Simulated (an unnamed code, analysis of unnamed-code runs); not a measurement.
# Au_Si in Si (Fd-3m), charge +1, part 2 of 2

How does the lattice of Si (Fd-3m) respond to Au_Si at charge +1, and which states lie at the filling edge? The model is a cell of 64 host atoms with 1 Si taken out and 1 Au put in.

unnamed code; plane-wave PAW DFT, PBE; relaxation and single points of a defect supercell at fixed charge in a uniform background.

So far: The starting structure; Geometry, PBE.

## (3) Single point

Level of this step: plane-wave PAW DFT, PBE; single point of a charged defect supercell on the structure relaxed with PBE (unnamed code).

Defect states can disperse in a cell of this size, so the energy is taken again at a 2×2×2 shifted mesh, on the relaxed structure. This run also reports how far each state near the gap is spread.

The sampling is now a 2×2×2 shifted mesh.

Input file qp1.point/input.yaml:

```yaml
crystal:
  checkpoint: "../qp1.relax_smeared.run"
  host: checkpoint
total_charge: 1
basis:
  ecutwfc: 420
  xc_grid: 2
hamiltonian:
  xc: pbe
kpoints:
  mp_grid: { grid: [2, 2, 2], shift: [0.5, 0.5, 0.5] }
scf:
  occupations: { method: fermi_dirac, width: 0.01 }
  max_iter: 80
output:
  forces: true
  eigenvalues: true
  charged_corrections:
    epsilon: 12.98
    static_epsilon: 12.98
    defect_position: [0.5, 0.5, 0.5]
  eigenstates: { localisation: true }
  populations: true
  band_densities: [{ bands: [v1, v1] }, { bands: [c1, c1] }]
  write_density: true
  write_potential: true
  volumetric_format: npy
checkpoint:
  read: "../qp1.relax_smeared.run"
  write: "../qp1.point.run"
  compress: false
  write_wavefunctions: false
  write_every: 100000
```

Launch:

```bash
$ dft run input.yaml --threads 4 --pin off --max-ram 8478MiB --backend cpu --events-out ev --progress --plain --runs-dir out
```

Numbers of over 12 decimals in the logs are rounded to 6 here.

Output:

```text
[...]
crystal.checkpoint: the structure is that of <dir>, a `relax` run, at its step 8: its result, under pbe at a charge of 1 e; 64 atoms read, 0 with a starting moment; crystal.structure_sha256 for this input is
[...]
Crystal: 64 atoms, lattice volume = 1309.210 Å³
Basis set: ecut = 420 eV, 25677 PW (Γ), exchange–correlation on 150×150×150 points (8 copies of the dense FFT grid, shifted against one another)
Bands: 199, of which v1, the nominal top of the filled ones, is band 135 counted from 1 (134 counted from 0)
Symmetry: 1 space group operations
[...]
k-points: 4 of 8 (time reversal used)
[...]
Stability of the state it starts from, as read at its close in the unpolarized treatment: not read negative (Ritz values of 1 − χ₀K, real part plus size of imaginary part, from 1.1 to 2.0, by its mixing steps under no symmetry)
[...]
iter 1 solved again at ethr=8.53e-5 eV; its pass at ethr=3.10e-3 eV (dr2=2.30e-1 eV) is discarded
[...]
SCF iter   8: F=-53210.298989 eV  HF=-53210.298989 eV  |F-HF|=8.24e-9  |Δ(HF+E_count)|=   6.55e-7  Δρ=1.31e-6  dr2=4.09e-8  ethr=3.70e-11  ⟨swp⟩=18.5  Hψ=6926  notcnv=0
SCF 1 converged in 8 iterations: F = -53210.298989 eV  dr2 = 4.09e-8
[...]
SCF converged after 8 iterations
Free energy (F): -53210.298989 eV
[...]
Internal energy: -53210.298989 eV  (E = F + TS)
E sigma→0 (E₀):  -53210.298989 eV
Fermi energy:    6.157392 eV
[...]
--- Forces (eV/Å), atoms counted from 1 ---
  atom   1  Si     0.00056338     0.00007880     0.00054514
  atom   2  Si    -0.00473746     0.00261355     0.01929782
  [... 9 atoms left out ...]
  atom  12  Si    -0.02976550    -0.03024243     0.15100213
  [... 3 atoms left out ...]
  atom  16  Si    -0.19020093    -0.18770289    -0.28993635
  [... 6 atoms left out ...]
  atom  23  Si    -0.19504873     0.18356026     0.29234484
  [... 3 atoms left out ...]
  atom  27  Si     0.00046024     0.14195094    -0.04774346
  atom  28  Si    -0.03108633     0.02817159    -0.15636001
  [... 9 atoms left out ...]
  atom  38  Si     0.18223747    -0.19579698     0.29307945
  [... 5 atoms left out ...]
  atom  44  Si     0.02631866    -0.03009406    -0.16301303
  [... 12 atoms left out ...]
  atom  57  Au    -0.00114495    -0.00108758    -0.00183970
  [... 2 atoms left out ...]
  atom  60  Si     0.02704267     0.02827653     0.16807587
  atom  61  Si     0.18495417     0.18903215    -0.29065018
  [... 3 atoms left out ...]
  max |Σ_I F_I| component: 3.70e-6 eV/Å
--- Charged-cell corrections in eV (Makov–Payne, q = +1.000 e, ε = 12.980) ---
[...]
E_corr1          = +0.143863  (monopole, q²α_M/2εL)
[...]
--- Band table (eV) ---
[...]
[... further k-points left out ...]
--- Löwdin populations: 64 sites ---
  site symbol       q [e]
     0     Si      3.9490
     1     Si      3.9480
  [... 9 atoms left out ...]
    11     Si      3.9553
  [... 3 atoms left out ...]
    15     Si      4.0546
  [... 6 atoms left out ...]
    22     Si      4.0545
  [... 3 atoms left out ...]
    26     Si      3.9462
    27     Si      3.9554
  [... 9 atoms left out ...]
    37     Si      4.0545
  [... 5 atoms left out ...]
    43     Si      3.9554
  [... 12 atoms left out ...]
    56     Au     18.3728
  [... 2 atoms left out ...]
    59     Si      3.9554
    60     Si      4.0545
  [... 3 atoms left out ...]
  spilling = 0.009285 (of n_electrons = 270.000000)
--- Band densities, each state counted as filled ---
  window                                       electrons  max residual (eV)  cut levels
  bands: [v1, v1]                               2.000000             3.2e-9           0
  bands: [c1, c1]                               2.000000             3.2e-4           0
```

Wall time 89 s (4 threads of Arm Neoverse V2, shared host); peak memory 4.8 GiB; 5.8 min of CPU time.

In the SCF lines HF is the Harris–Foulkes energy and dr2 the Hartree energy of the density residual, in eV; the loop may stop once dr2 is under the threshold and the program's other checks hold. Hψ counts applications of the Hamiltonian.

Under PBE at a 2×2×2 shifted mesh the largest force component on this structure is 0.29 eV/Å, so it isn't at rest in these settings.

From eigenstates.tsv, first k-point; energies on the run's zero. The participation number counts the atoms that a state is spread over, of 64; bands count from 0.

```tsv
spin	band	energy (eV)	occupation	participation	largest share on	share
both	129	5.241	2.00	40.9	Si1	0.06
both	130	5.253	2.00	43.6	Si1	0.06
both	131	5.392	2.00	55.0	Si9	0.02
both	132	5.686	2.00	53.1	Si7	0.03
both	133	5.687	2.00	47.2	Au57	0.04
both	134	5.878	2.00	15.7	Si61	0.17
both	135	6.436	0.00	14.8	Si16	0.18
both	136	6.615	0.00	13.7	Au57	0.16
both	137	7.155	0.00	60.9	Si49	0.02
both	138	7.161	0.00	62.2	Si56	0.02
both	139	7.201	0.00	61.2	Si43	0.02
```

Under PBE at the first k-point of a 2×2×2 shifted mesh, the highest filled state is spread over 16 of 64 atoms, and the lowest empty one, 0.56 eV above it, is spread over 15 of 64 atoms.

Valence electrons by atom (Löwdin), nearest atoms first, with the excess over far atoms of the same element, which can also hold differences between inequivalent host sites (the log counts sites from 0):

```tsv
atom	distance from the centre (Å)	electrons	excess
Au57	0.01	18.373	-
Si16	2.43	4.055	0.108
Si61	2.44	4.055	0.108
Si23	2.44	4.055	0.108
Si38	2.44	4.054	0.108
Si12	3.77	3.955	0.009
Si28	3.78	3.955	0.009
Si44	3.78	3.955	0.009
```

Smooth density of the highest filled band in the ac plane at fractional y = 0.500, through the centre, with atoms of Si and Au within 0.45 Å of it.

Ten steps, logarithmic in the rise over the least value, from '_' (0.000 Å⁻³) to '@' (0.062 Å⁻³), each cell a mean:
```
::::::........____________________________________......::::::
::::::::::::::....________..........__________..::::::::::::::
..::::--======--::..________......__________..::--======--::::
....::====++====::....__________________......--==++++==--::..
__..::--======--::......________________......::======--::....
____....::::::..::::::..____......______..::::..::::::....____
__________..--------::..::::--------::....--------::..________
________..::======--::--==++++++++++++==--::--====--::________
....____..::::::::::--++****************==::::::::::..______..
::::....________..::==**######****####**++--..__________....::
::::::..________..--==++****########****++==::__________..::::
........________..--==++++++%%@@@@##++++++--::..________......
........________..--==++****%%@@@@##**++++==::__________......
::::::..________..--==****####****####**++==::__________..::::
......____........::==****####****####**++--..........__......
________..::------::--==++************++==::::------..________
________..::======--::::--============--::--======--..________
__________..::::::--::......::::::::......----::::..__________
____..::------::..::::..________________..::::..::----::::..__
__..::--========::......________________......--==++====--::..
....--========--::....____________________....--========--::..
::::::--------::..__________........________..::----------::::
::--::::::::....__________..........__________....::::::::----
::::::..______________________________________________..::::::
```
Columns run along a (10.9 Å), rows up along c (10.9 Å). Atoms in or near the plane, at fractional coordinates: Si at (0.00, 0.00), Si at (0.25, 0.24), Si at (0.00, 0.50), Si at (0.25, 0.75), Si at (0.50, 0.00), Si at (0.75, 0.24), Au at (0.50, 0.50), Si at (0.75, 0.75).

Smooth density of the lowest empty band in the ac plane at fractional y = 0.500, through the centre, with atoms of Si and Au within 0.45 Å of it.

Ten steps, logarithmic in the rise over the least value, from '0' (0.000 Å⁻³) to '9' (0.063 Å⁻³), each cell a mean:
```
3443200000000000000000000012444
5542001100000000000000011101345
4320123320000000000000123321134
1101345421000000000000134543111
0012455421210000000111135553200
0012343223320000000133323442100
0000111234421122221134432111000
0000012344323444444323443200000
0000012222345666666542222110000
1110000012456766677653100000011
1110000013466787876654210000011
0000000013456589975654210000000
0000000013456689976654210000000
1110000013466776677654200000011
1100011112456666666653111100001
0000012333245555555432332210000
0000002344322344433224443100000
0001222234420111110134322221100
0012454312320000000123224543200
0012455421110000000011135553100
2211344421000000000000134432012
4431012210000000000000112210234
4543100000000000000000000002345
2444200000000000000000000013443
```
Columns run along a (10.9 Å), rows up along c (10.9 Å). Atoms in or near the plane, at fractional coordinates: Si at (0.00, 0.00), Si at (0.25, 0.24), Si at (0.00, 0.50), Si at (0.25, 0.75), Si at (0.50, 0.00), Si at (0.75, 0.24), Au at (0.50, 0.50), Si at (0.75, 0.75).

Electrostatic potential energy in the ac plane at fractional y = 0.500, through the centre, with atoms of Si and Au within 0.45 Å of it. With pseudopotentials it is smooth inside the atoms' cores, unlike the true potential.

Ten even steps from '_' (-49 eV) to '@' (10 eV), each cell a mean:
```
__::**%%@@@@@@@@@@@@@@@@@@**::____==%%@@@@@@@@@@@@@@@@@@%%==..
++##%%@@@@@@@@@@@@@@@@@@@@%%##++**##@@@@@@@@@@@@@@@@@@@@@@%%**
@@@@@@@@@@@@@@@@@@@@@@@@@@@@@@@@@@@@@@@@@@@@@@@@@@@@@@@@@@@@@@
@@@@@@@@@@@@%%%%%%%%@@@@@@@@@@@@@@@@@@@@@@@@%%##%%%%@@@@@@@@@@
@@@@@@@@@@%%++::::++%%@@@@@@@@@@@@@@@@@@@@##--::--**%%@@@@@@@@
@@@@@@@@@@##::____::##@@@@@@@@@@@@@@@@@@%%++______==%%@@@@@@@@
@@@@@@@@@@##--____==##@@@@@@@@@@@@@@@@@@%%**::__..++%%@@@@@@@@
@@@@@@@@@@@@%%****%%@@@@@@@@@@@@@@@@@@@@@@%%##**##%%@@@@@@@@@@
@@@@@@@@@@@@@@@@@@@@@@@@@@@@@@@@@@@@@@@@@@@@@@@@@@@@@@@@@@@@@@
%%%%@@@@@@@@@@@@@@@@@@@@@@@@%%####%%@@@@@@@@@@@@@@@@@@@@@@@@%%
--++##@@@@@@@@@@@@@@@@@@@@##--..::==%%@@@@@@@@@@@@@@@@@@%%**--
__..++%%@@@@@@@@@@@@@@@@%%==..____..**@@@@@@@@@@@@@@@@@@%%--__
__::**%%@@@@@@@@@@@@@@@@%%++..____::##@@@@@@@@@@@@@@@@@@%%==..
++##%%@@@@@@@@@@@@@@@@@@@@%%++====**%%@@@@@@@@@@@@@@@@@@@@%%**
@@@@@@@@@@@@@@@@@@@@@@@@@@@@@@@@@@@@@@@@@@@@@@@@@@@@@@@@@@@@@@
@@@@@@@@@@@@@@%%%%@@@@@@@@@@@@@@@@@@@@@@@@@@%%%%%%@@@@@@@@@@@@
@@@@@@@@@@%%**====**%%@@@@@@@@@@@@@@@@@@@@%%++--++##@@@@@@@@@@
@@@@@@@@@@##::____::##@@@@@@@@@@@@@@@@@@%%++______==%%@@@@@@@@
@@@@@@@@@@##::____--##@@@@@@@@@@@@@@@@@@%%**..____==%%@@@@@@@@
@@@@@@@@@@%%**++++##%%@@@@@@@@@@@@@@@@@@@@%%**==++##@@@@@@@@@@
@@@@@@@@@@@@@@%%%%@@@@@@@@@@@@@@@@@@@@@@@@@@@@%%@@@@@@@@@@@@@@
%%%%@@@@@@@@@@@@@@@@@@@@@@@@%%%%%%@@@@@@@@@@@@@@@@@@@@@@@@@@%%
--++##@@@@@@@@@@@@@@@@@@@@%%++----**%%@@@@@@@@@@@@@@@@@@%%**--
__..++%%@@@@@@@@@@@@@@@@@@**..____--%%@@@@@@@@@@@@@@@@@@%%--__
```
Columns run along a (10.9 Å; values clipped at the 3rd and 97th percentile), rows up along c (10.9 Å). Atoms in or near the plane, at fractional coordinates: Si at (0.00, 0.00), Si at (0.25, 0.24), Si at (0.00, 0.50), Si at (0.25, 0.75), Si at (0.50, 0.00), Si at (0.75, 0.24), Au at (0.50, 0.50), Si at (0.75, 0.75).

From the caveats of place-levels on the PBE run of this state at a 2×2×2 shifted mesh, each cut to its opening words:

- charge +1: it parts from the run at its places by a charge that spreads by about 2.8 Å along one vector (1.9 Å or more is wide), by its potential at epsilon 12.98, taken [...]
- charge +1: its displacements don't fall off away from the defect: farther atoms stand 0.025 Å off the host's places

## (4) Results

```
charge                                                                 : +1
total moment                                                           : none, the run has no spin polarisation
energy gained in the first finished relaxation of this state as set up : 1.14 eV, from the randomly displaced start
largest displacement from the ideal sites                              : 0.16 Å
neighbours of Au57                                                     : Si 2.44, Si 2.44, Si 2.44, Si 2.44, Si 3.78, Si 3.78, Si 3.78, Si 3.78 Å
move of Au57 off its site                                              : 0.00 Å
highest filled state at the first k-point                              : spread over 16 of 64 atoms
lowest empty state at the first k-point                                : 0.56 eV above it, spread over 15 of 64 atoms
```

At charge +1 the cell relaxes by 1.14 eV from its start (a figure that depends in part on that start) in its first finished relaxation; after the last one (PBE) atoms stand up to 0.16 Å from the ideal sites; at the first k-point the highest filled state is spread over 16 of 64 atoms and the lowest empty one lies 0.56 eV above it. place-levels (PBE) holds charge +1 at 0 μB (lowest) and 2 μB (0.35 eV over the lowest), and puts (+1/0) at 0.17 eV above the valence top, with a gap of 0.61 eV. The energy fell by 1.136 eV from the randomly displaced start; against the sites as typed, Si61 ends farthest off, by 0.16 Å, once the mean shift is taken out. Against a neutral run at the same places, place-levels reads the difference in charge as wide (2.77 Å where it is widest against the cell, wide from 1.89 Å); the carrier so read can be that of either run. What this leaves open: PBE makes the gap too small and tends to spread out bound carriers; spin–orbit coupling, which can matter with heavy atoms, is left out; force components of up to 0.29 eV/Å remain in a run at the final settings.

[Logs are printed without paths, hosts, clocks, repeated set-up lines and the standing remarks that a program may print on its own settings, such as how far it seeks lower states.]

[Hosts, paths, dates, database ids (printed as entryN), source tags and the programs' standing remarks are cut or masked in the printed files.]

[A defect's name tells the site on which it was built; relaxed atoms can leave that site.]

[For some hosts the program warned that the k-mesh of the response run may be too coarse for force constants and the static dielectric constant; such warnings are not shown here.]
